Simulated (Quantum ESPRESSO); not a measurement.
# BN (F-43m): what a setting does to the phonons, part 2 of 4

Wanted: convergence of the phonon frequencies of BN (F-43m).

Quantum ESPRESSO 7.5; DFT LDA, scalar-relativistic, plane waves, PseudoDojo norm-conserving pseudopotentials.

So far. Step 2 (A first look): A gap of 4.4 eV opens on this mesh, so the crystal is taken as an insulator; the start stands at -14 GPa. Step 4 (Ground state): The cell stands at 0.028 GPa, close enough for phonons.

## Step 5: Zone-centre response

At q = 0 one unit cell holds all displacements; symmetry groups them into irreducible representations that are solved one by one. The response to a field gives ε∞ and the Born charges, which polar modes need.

Input file ph.in:

```
phonons
&INPUTPH
  prefix = 'x'
  outdir = './tmp'
  fildyn = 'g.dyn'
  tr2_ph = 1.0d-18
  epsil  = .true.
/
0.000000000000 0.000000000000 0.000000000000
```

Launch:

```bash
$ OMP_NUM_THREADS=1 mpirun -n 4 ph.x -nk 4 -in ph.in > ph.out
```

Output:

```text
[banners, grids, parts of the stress and lines that vanish by symmetry left out]
[banner, memory and clock lines left out]
Program PHONON v.7.5

     ./tmp/x.save/

     IMPORTANT: XC functional enforced from input :
     Exchange-correlation= PW
                           (   1   4   0   0   0   0   0)
     Any further DFT definition will be discarded
     Please, verify this is what you really want

     G-vector sticks info

     Reading collected, re-writing distributed wavefunctions in ./tmp/

     Number and degeneracy of irreps per q-point
       N         xq(1)         xq(2)         xq(3)   N irreps
       1   0.000000000   0.000000000   0.000000000       2
        3   3

     Calculation of q =    0.0000000   0.0000000   0.0000000

     phonons

     bravais-lattice index     =            0
     lattice parameter (alat)  =       4.7856  a.u.
     unit-cell volume          =      77.4964 (a.u.)^3
     number of atoms/cell      =            2
     number of atomic types    =            2
     kinetic-energy cut-off    =      92.0000  Ry
     charge density cut-off    =     368.0000  Ry
     convergence threshold     =      1.0E-18
     beta                      =       0.7000
     number of iterations used =            4
     Exchange-correlation= PW
                           (   1   4   0   0   0   0   0)

     celldm(1)=    4.78555  celldm(2)=    0.00000  celldm(3)=    0.00000
     celldm(4)=    0.00000  celldm(5)=    0.00000  celldm(6)=    0.00000

     crystal axes: (cart. coord. in units of alat)
               a(1) = ( -0.7071  0.0000  0.7071 )
               a(2) = (  0.0000  0.7071  0.7071 )
               a(3) = ( -0.7071  0.7071  0.0000 )

     reciprocal axes: (cart. coord. in units 2 pi/alat)
               b(1) = ( -0.7071 -0.7071  0.7071 )
               b(2) = (  0.7071  0.7071  0.7071 )
               b(3) = ( -0.7071  0.7071 -0.7071 )

     Atoms inside the unit cell:

     Cartesian axes

     site n.  atom      mass           positions (alat units)
        1  B      10.8100   tau(    1) = (    0.00000    0.00000    0.00000  )
        2  N      14.0070   tau(    2) = (   -1.06066    1.06066    1.06066  )

     Computing dynamical matrix for
                    q = (   0.0000000   0.0000000   0.0000000 )

     25 Sym.Ops. (with q -> -q+G )

     G cutoff =  213.4776  (   9257 G-vectors)     FFT grid: ( 30, 30, 30)
     number of k points=    72
                       cart. coord. in units 2pi/alat
        k(    1) = (   0.0000000   0.0000000   0.0000000), wk =   0.0011574
        k(    2) = (  -0.0589256   0.0589256  -0.0589256), wk =   0.0092593
        k(    3) = (  -0.1178511   0.1178511  -0.1178511), wk =   0.0092593
        [... further k-points left out ...]

     PseudoPot. # 1 for B  read from file:
     ./pseudo/B.upf
     Pseudo is Norm-conserving + core correction, Zval =  3.0
     Using radial grid of 1498 points,  4 beta functions with:
                l(1) =   0
                l(2) =   0
                l(3) =   1
                l(4) =   1

     PseudoPot. # 2 for N  read from file:
     ./pseudo/N.upf
     Pseudo is Norm-conserving + core correction, Zval =  5.0
     Using radial grid of 1058 points,  4 beta functions with:
                l(1) =   0
                l(2) =   0
                l(3) =   1
                l(4) =   1

     Mode symmetry, T_d (-43m)  point group:

     Electric field:
     Dielectric constant
     Born effective charges as d Force / d E

     Atomic displacements:
     There are    2 irreducible representations

     Representation     1      3 modes -  To be done

     Representation     2      3 modes -  To be done

     Alpha used in Ewald sum =   2.8000

     Electric Fields Calculation

      iter #   1   av.it.:   6.6
      thresh= 1.000E-02 alpha_mix =  0.700 |ddv_scf|^2 =  3.632E-08

      iter #   2   av.it.:  10.8
      thresh= 1.906E-05 alpha_mix =  0.700 |ddv_scf|^2 =  3.599E-10

      iter #   3   av.it.:  11.2
      thresh= 1.897E-06 alpha_mix =  0.700 |ddv_scf|^2 =  1.881E-11

      iter #   4   av.it.:  11.3
      thresh= 4.337E-07 alpha_mix =  0.700 |ddv_scf|^2 =  6.667E-14

      iter #   5   av.it.:  10.5
      thresh= 2.582E-08 alpha_mix =  0.700 |ddv_scf|^2 =  1.415E-16

      iter #   6   av.it.:  10.9
      thresh= 1.190E-09 alpha_mix =  0.700 |ddv_scf|^2 =  1.335E-18

      iter #   7   av.it.:  11.2
      thresh= 1.156E-10 alpha_mix =  0.700 |ddv_scf|^2 =  5.119E-21

     End of electric fields calculation

          Dielectric constant in cartesian axis

          (       4.506766137      -0.000000000       0.000000000 )
          (      -0.000000000       4.506766137       0.000000000 )
          (       0.000000000      -0.000000000       4.506766137 )

          Effective charges (d Force / dE) in cartesian axis without acoustic sum rule applied (asr)

           atom    1  B     Mean Z*:        1.87837
      Ex  (        1.87837       -0.00000       -0.00000 )
      Ey  (       -0.00000        1.87837        0.00000 )
      Ez  (       -0.00000        0.00000        1.87837 )
           atom    2  N     Mean Z*:       -1.87840
      Ex  (       -1.87840       -0.00000        0.00000 )
      Ey  (       -0.00000       -1.87840        0.00000 )
      Ez  (        0.00000        0.00000       -1.87840 )

          Effective charges Sum: Mean:       -0.00003
             -0.00003       -0.00000       -0.00000
             -0.00000       -0.00003        0.00000
              0.00000        0.00000       -0.00003

          Effective charges (d Force / dE) in cartesian axis with asr applied:
           atom    1  B     Mean Z*:        1.87838
      E*x (        1.87838        0.00000       -0.00000 )
      E*y (        0.00000        1.87838       -0.00000 )
      E*z (       -0.00000       -0.00000        1.87838 )
           atom    2  N     Mean Z*:       -1.87838
      E*x (       -1.87838       -0.00000        0.00000 )
      E*y (       -0.00000       -1.87838        0.00000 )
      E*z (        0.00000        0.00000       -1.87838 )

     Representation #   1 modes #   1   2   3

     Self-consistent Calculation

      iter #   1   av.it.:   7.7
      thresh= 1.000E-02 alpha_mix =  0.700 |ddv_scf|^2 =  8.614E-07

      iter #   2   av.it.:  11.2
      thresh= 9.281E-05 alpha_mix =  0.700 |ddv_scf|^2 =  2.588E-09

      iter #   3   av.it.:  11.3
      thresh= 5.087E-06 alpha_mix =  0.700 |ddv_scf|^2 =  1.810E-10

      iter #   4   av.it.:  11.3
      thresh= 1.345E-06 alpha_mix =  0.700 |ddv_scf|^2 =  9.637E-13

      iter #   5   av.it.:  11.0
      thresh= 9.817E-08 alpha_mix =  0.700 |ddv_scf|^2 =  1.060E-14

      iter #   6   av.it.:  11.0
      thresh= 1.030E-08 alpha_mix =  0.700 |ddv_scf|^2 =  1.754E-17

      iter #   7   av.it.:  10.9
      thresh= 4.188E-10 alpha_mix =  0.700 |ddv_scf|^2 =  9.311E-19

     End of self-consistent calculation

     Convergence has been achieved

     Representation #   2 modes #   4   5   6

     Self-consistent Calculation

      iter #   1   av.it.:   6.4
      thresh= 1.000E-02 alpha_mix =  0.700 |ddv_scf|^2 =  2.639E-08

      iter #   2   av.it.:  11.0
      thresh= 1.624E-05 alpha_mix =  0.700 |ddv_scf|^2 =  5.869E-10

      iter #   3   av.it.:  10.9
      thresh= 2.423E-06 alpha_mix =  0.700 |ddv_scf|^2 =  1.132E-11

      iter #   4   av.it.:  10.9
      thresh= 3.364E-07 alpha_mix =  0.700 |ddv_scf|^2 =  2.363E-13

      iter #   5   av.it.:  10.9
      thresh= 4.861E-08 alpha_mix =  0.700 |ddv_scf|^2 =  6.254E-16

      iter #   6   av.it.:  11.6
      thresh= 2.501E-09 alpha_mix =  0.700 |ddv_scf|^2 =  1.118E-18

      iter #   7   av.it.:  10.6
      thresh= 1.057E-10 alpha_mix =  0.700 |ddv_scf|^2 =  8.322E-20

     End of self-consistent calculation

     Convergence has been achieved

     Number of q in the star =    1
     List of q in the star:
          1   0.000000000   0.000000000   0.000000000

          Dielectric constant in cartesian axis

          (       4.506766137      -0.000000000       0.000000000 )
          (      -0.000000000       4.506766137       0.000000000 )
          (       0.000000000      -0.000000000       4.506766137 )

          Effective charges (d Force / dE) in cartesian axis without acoustic sum rule applied (asr)

           atom    1  B     Mean Z*:        1.87837
      Ex  (        1.87837       -0.00000       -0.00000 )
      Ey  (       -0.00000        1.87837        0.00000 )
      Ez  (       -0.00000        0.00000        1.87837 )
           atom    2  N     Mean Z*:       -1.87840
      Ex  (       -1.87840       -0.00000        0.00000 )
      Ey  (       -0.00000       -1.87840        0.00000 )
      Ez  (        0.00000        0.00000       -1.87840 )

          Effective charges Sum: Mean:       -0.00003
             -0.00003       -0.00000       -0.00000
             -0.00000       -0.00003        0.00000
              0.00000        0.00000       -0.00003

          Effective charges (d Force / dE) in cartesian axis with asr applied:
           atom    1  B     Mean Z*:        1.87838
      E*x (        1.87838        0.00000       -0.00000 )
      E*y (        0.00000        1.87838       -0.00000 )
      E*z (       -0.00000       -0.00000        1.87838 )
           atom    2  N     Mean Z*:       -1.87838
      E*x (       -1.87838       -0.00000        0.00000 )
      E*y (       -0.00000       -1.87838        0.00000 )
      E*z (        0.00000        0.00000       -1.87838 )

     Diagonalizing the dynamical matrix

     q = (    0.000000000   0.000000000   0.000000000 )

 **************************************************************************
     freq (    1) =      -0.069488 [THz] =      -2.317885 [cm-1]
     freq (    2) =      -0.069488 [THz] =      -2.317885 [cm-1]
     freq (    3) =      -0.069488 [THz] =      -2.317885 [cm-1]
     freq (    4) =      32.036583 [THz] =    1068.625397 [cm-1]
     freq (    5) =      32.036583 [THz] =    1068.625397 [cm-1]
     freq (    6) =      32.036583 [THz] =    1068.625397 [cm-1]
 **************************************************************************

     Mode symmetry, T_d (-43m)  point group:

     freq (   1-   3) =         -2.3  [cm-1]   --> T_2  G_15 P_4   I+R
     freq (   4-   6) =       1068.6  [cm-1]   --> T_2  G_15 P_4   I+R
```

Run time: 33 s. Hardware: 4 MPI ranks of Arm Neoverse V1, shared host.

Read from the output:

```yaml
miss_of_the_charge_sum_rule: 3.00e-5 e
largest_acoustic_frequency_at_the_zone_centre_before_the_sum_rule: -2.32 cm⁻¹
highest_optical_zone_centre_mode_no_lo_to_term: 1069 cm⁻¹
lowest_optical_zone_centre_mode: 1069 cm⁻¹
mean_high_frequency_dielectric_constant: 4.507
largest_born_charge_in_size_third_of_the_trace: 1.878 e
```

Born charge (rows field, columns displacement), before the sum rule (e), principal values of the symmetric part by kind of site:

```
atom  atoms with these values    low  middle   high   mean
  B1                        1   1.88    1.88   1.88   1.88
  N2                        1  -1.88   -1.88  -1.88  -1.88
```

In full for B1:

```
1.88 0.00 0.00
0.00 1.88 0.00
0.00 0.00 1.88
```

High-frequency dielectric tensor:

```
4.51 0.00 0.00
0.00 4.51 0.00
0.00 0.00 4.51
```

The acoustic modes at Γ come out as far as 2.3 cm⁻¹ from zero, where they should vanish, a small numerical error; the Born charges miss their sum rule by 3.0e-5 e, which is good.

## Step 6: Zone-centre analysis

A rigid shift of the crystal must cost nothing, but grids and finite bases break this; the acoustic sum rule is imposed before the matrix is diagonalised again. With Born charges the intensities follow, and the static dielectric tensor.

Input file dynmat.in:

```
&INPUT
  fildyn = 'g.dyn'
  asr    = 'simple'
  fileig = 'dynmat.eig'
  lperm  = .true.
/
```

Launch:

```bash
$ dynmat.x -in dynmat.in > dynmat.out
```

Output:

```text
[banner, memory and clock lines left out]
Program DYNMAT v.7.5

     Reading Dynamical Matrix from file g.dyn
     ...Force constants read
     ...epsilon and Z* read
     A direction for q was not specified:TO-LO splitting will be absent

     Polarizability (A^3 units)
     multiply by 0.461059 for Clausius-Mossotti correction
         3.204657   -0.000000    0.000000
        -0.000000    3.204657   -0.000000
         0.000000    0.000000    3.204657

     IR activities are in (D/A)^2/amu units

# mode   [cm-1]    [THz]      IR
    1      0.00    0.0000    0.0000
    2      0.00    0.0000    0.0000
    3      0.00    0.0000    0.0000
    4   1068.63   32.0366   13.3418
    5   1068.63   32.0366   13.3418
    6   1068.63   32.0366   13.3418

Electronic dielectric permittivity tensor (relative, adimensional)
         4.506766   -0.000000    0.000000
        -0.000000    4.506766   -0.000000
         0.000000    0.000000    4.506766

 ... with zone-center polar mode contributions
         6.676627    0.000000    0.000000
         0.000000    6.676627    0.000000
         0.000000    0.000000    6.676627
```

It took 0.47 s on 1 thread.

Read from the output:

```
mean static dielectric constant : 6.677
```

Unit eigenvectors of the mass-weighted matrix after the sum rule; no LO-TO term. The modes at Γ (shares of kinetic energy by element, %):

```
mode  frequency (cm⁻¹)  symmetry  B %  N %
   1               0.0  acoustic   44   56
   2               0.0  acoustic   44   56
   3               0.0  acoustic   44   56
   4            1068.6        T2   56   44
   5            1068.6        T2   56   44
   6            1068.6        T2   56   44
```

Displacements in mode 4 (1068.6 cm⁻¹), the largest set to 1:
```
B1   0.00  1.00  0.00
N2   0.00 -0.77  0.00
```

Degenerate modes summed, no LO-TO term. Infrared lines, with heights relative to the strongest:

```
position (cm⁻¹)  lines merged  label  IR intensity, relative
           1069             3     T2                     100
```

Static dielectric tensor (ions relaxed, fixed cell):

```
6.68 0.00 0.00
0.00 6.68 0.00
0.00 0.00 6.68
```

The rule moves no optical mode by more than 0.1 cm⁻¹.

## Step 7: The LO-TO splitting (1 0 0)

A longitudinal polar mode sets up a macroscopic field that stiffens it; the term hangs on the direction from which q goes to zero.

Input file dynmat.in:

```
&INPUT
  fildyn = 'g.dyn'
  asr    = 'simple'
  fileig = 'dynmat.eig'
  q(1)   = 1.0
  q(2)   = 0.0
  q(3)   = 0.0
/
```

Launch:

```bash
$ dynmat.x -in dynmat.in > dynmat.out
```

Output:

```text
[banner, memory and clock lines left out]
Program DYNMAT v.7.5

     Reading Dynamical Matrix from file g.dyn
     ...Force constants read
     ...epsilon and Z* read

     Polarizability (A^3 units)
     multiply by 0.461059 for Clausius-Mossotti correction
         3.204657   -0.000000    0.000000
        -0.000000    3.204657   -0.000000
         0.000000    0.000000    3.204657

     IR activities are in (D/A)^2/amu units

# mode   [cm-1]    [THz]      IR
    1      0.00    0.0000    0.0000
    2      0.00    0.0000    0.0000
    3      0.00    0.0000    0.0000
    4   1068.63   32.0366   13.3418
    5   1068.63   32.0366   13.3418
    6   1300.69   38.9936   13.3418
```

Elapsed: 0.45 s, on 1 thread.

This step gave:

```
highest mode moved by the LO-TO term : 1301 cm⁻¹
```

Zone-centre frequencies as printed; negative means imaginary. Modes:

```
mode  frequency (cm⁻¹)
   1                 0
   2                 0
   3                 0
   4              1069
   5              1069
   6              1301
```

The field moves one mode, from 1069 to 1301 cm⁻¹; the others stay.

## Step 8: Ground state, k mesh 4×4×4

The response is a sum over the zone, so the k mesh is scanned at a fixed cell.

Input file scf.in:

```
&CONTROL
  calculation = 'scf'
  prefix      = 'x'
  outdir      = './tmp'
  pseudo_dir  = './pseudo'
  tprnfor     = .true.
  tstress     = .true.
/
&SYSTEM
  ibrav       = 0
  nat         = 2
  ntyp        = 2
  ecutwfc     = 92.0
  occupations = 'fixed'
  nbnd        = 6
/
&ELECTRONS
  conv_thr         = 1.0d-12
  mixing_beta      = 0.7
  electron_maxstep = 100
/
ATOMIC_SPECIES
 B      10.8100  B.upf
 N      14.0070  N.upf
CELL_PARAMETERS angstrom
    -1.790680992    0.000000000    1.790680992
     0.000000000    1.790680992    1.790680992
    -1.790680992    1.790680992    0.000000000
ATOMIC_POSITIONS crystal
 B      0.000000000   0.000000000   0.000000000
 N      0.750000000   0.750000000   0.750000000
K_POINTS automatic
 4 4 4 0 0 0
```

Launch:

```bash
$ OMP_NUM_THREADS=1 mpirun -n 4 pw.x -nk 4 -in scf.in > scf.out
```

Output:

```text
[banners, grids, parts of the stress and lines that vanish by symmetry left out]
[banner, memory and clock lines left out]
Program PWSCF v.7.5

[...]
kinetic-energy cutoff     =      92.0000  Ry
     charge density cutoff     =     368.0000  Ry
     scf convergence threshold =      1.0E-12
[...]
Exchange-correlation= SLA  PW   NOGX NOGC
                           (   1   4   0   0   0   0   0)
[...]
24 Sym. Ops. (no inversion) found
[...]
number of k points=     8
[...]
End of self-consistent calculation
[...]
highest occupied, lowest unoccupied level (ev):    11.3953   15.8240
!    total energy              =     -26.84655141 Ry
[...]
convergence has been achieved in  12 iterations
[...]
atom    1 type  1   force =     0.00000000   -0.00000000    0.00000000
     atom    2 type  2   force =    -0.00000000    0.00000000   -0.00000000
     Total force =     0.000000     Total SCF correction =     0.000000
[...]
total   stress  (Ry/bohr**3)                   (kbar)     P=        6.83
[...]
XML data file, charge density, pseudopotentials, collected wavefunctions
```

Run time: 1.3 s. Hardware: 4 MPI ranks.

## Step 9: Zone-centre response, k mesh 4×4×4

It starts from a fresh copy of the ground state of step 8.

ph.in: that of step 5 with these lines changed.

```diff
@@ -4,3 +4,3 @@
   outdir = './tmp'
-  fildyn = 'g.dyn'
+  fildyn = 's.dyn'
   tr2_ph = 1.0d-18
```

Launch:

```bash
$ OMP_NUM_THREADS=1 mpirun -n 4 ph.x -nk 4 -in ph.in > ph.out
```

Output:

```text
[banners, grids, parts of the stress and lines that vanish by symmetry left out]
[banner, memory and clock lines left out]
Program PHONON v.7.5

[...]
Exchange-correlation= PW
                           (   1   4   0   0   0   0   0)
[...]
kinetic-energy cut-off    =      92.0000  Ry
     charge density cut-off    =     368.0000  Ry
     convergence threshold     =      1.0E-18
[...]
Exchange-correlation= PW
                           (   1   4   0   0   0   0   0)
[...]
q = (   0.0000000   0.0000000   0.0000000 )
     25 Sym.Ops. (with q -> -q+G )
     G cutoff =  213.4776  (   9257 G-vectors)     FFT grid: ( 30, 30, 30)
     number of k points=     8
[...]
Mode symmetry, T_d (-43m)  point group:
[...]
Dielectric constant
[...]
End of electric fields calculation
          Dielectric constant in cartesian axis
          (       5.125745438      -0.000000000      -0.000000000 )
[...]
Ey  (       -0.00000        1.80514       -0.00000 )
      Ez  (        0.00000       -0.00000        1.80514 )
           atom    2  N     Mean Z*:       -2.20354
      Ex  (       -2.20354       -0.00000        0.00000 )
      Ey  (       -0.00000       -2.20354        0.00000 )
      Ez  (        0.00000        0.00000       -2.20354 )
          Effective charges Sum: Mean:       -0.39841
[...]
Effective charges (d Force / dE) in cartesian axis with asr applied:
           atom    1  B     Mean Z*:        2.00434
[...]
atom    2  N     Mean Z*:       -2.00434
[...]
q = (    0.000000000   0.000000000   0.000000000 )
[...]
freq (    1) =      -0.068130 [THz] =      -2.272578 [cm-1]
     freq (    2) =      -0.068130 [THz] =      -2.272578 [cm-1]
     freq (    3) =      -0.068130 [THz] =      -2.272578 [cm-1]
     freq (    4) =      32.210102 [THz] =    1074.413363 [cm-1]
     freq (    5) =      32.210102 [THz] =    1074.413363 [cm-1]
     freq (    6) =      32.210102 [THz] =    1074.413363 [cm-1]
[...]
Mode symmetry, T_d (-43m)  point group:
     freq (   1-   3) =         -2.3  [cm-1]   --> T_2  G_15 P_4   I+R
     freq (   4-   6) =       1074.4  [cm-1]   --> T_2  G_15 P_4   I+R
```

Elapsed: 5.2 s, on 4 MPI ranks.

## Step 10: Self-consistent run for the response, k mesh 6×6×6

scf.in: that of step 8 with these lines changed.

```diff
@@ -32,2 +32,2 @@
 K_POINTS automatic
- 4 4 4 0 0 0
+ 6 6 6 0 0 0
```

Launch:

```bash
$ OMP_NUM_THREADS=1 mpirun -n 4 pw.x -nk 4 -in scf.in > scf.out
```

Output:

```text
[banners, grids, parts of the stress and lines that vanish by symmetry left out]
[banner, memory and clock lines left out]
Program PWSCF v.7.5

[...]
kinetic-energy cutoff     =      92.0000  Ry
     charge density cutoff     =     368.0000  Ry
     scf convergence threshold =      1.0E-12
[...]
Exchange-correlation= SLA  PW   NOGX NOGC
                           (   1   4   0   0   0   0   0)
[...]
24 Sym. Ops. (no inversion) found
[...]
number of k points=    16
[...]
c_bands:  1 eigenvalues not converged
[...]
End of self-consistent calculation
[...]
highest occupied, lowest unoccupied level (ev):    11.3643   15.8192
!    total energy              =     -26.85169834 Ry
[...]
convergence has been achieved in  14 iterations
[...]
atom    1 type  1   force =     0.00000000   -0.00000000    0.00000000
     atom    2 type  2   force =    -0.00000000    0.00000000   -0.00000000
     Total force =     0.000000     Total SCF correction =     0.000000
[...]
total   stress  (Ry/bohr**3)                   (kbar)     P=        0.65
[...]
XML data file, charge density, pseudopotentials, collected wavefunctions
```

Run time: 1.6 s. Hardware: 4 MPI ranks.

(Continued in part 3 of 4.)

[Host names and launcher messages were left out of these logs when they were recorded.]

[Logs are printed without paths, hosts, clocks, repeated set-up lines and the standing remarks that a program may print on its own settings, such as how far it seeks lower states.]

[Hosts, paths, dates, database ids (printed as entryN), source tags and the programs' standing remarks are cut or masked in the printed files.]
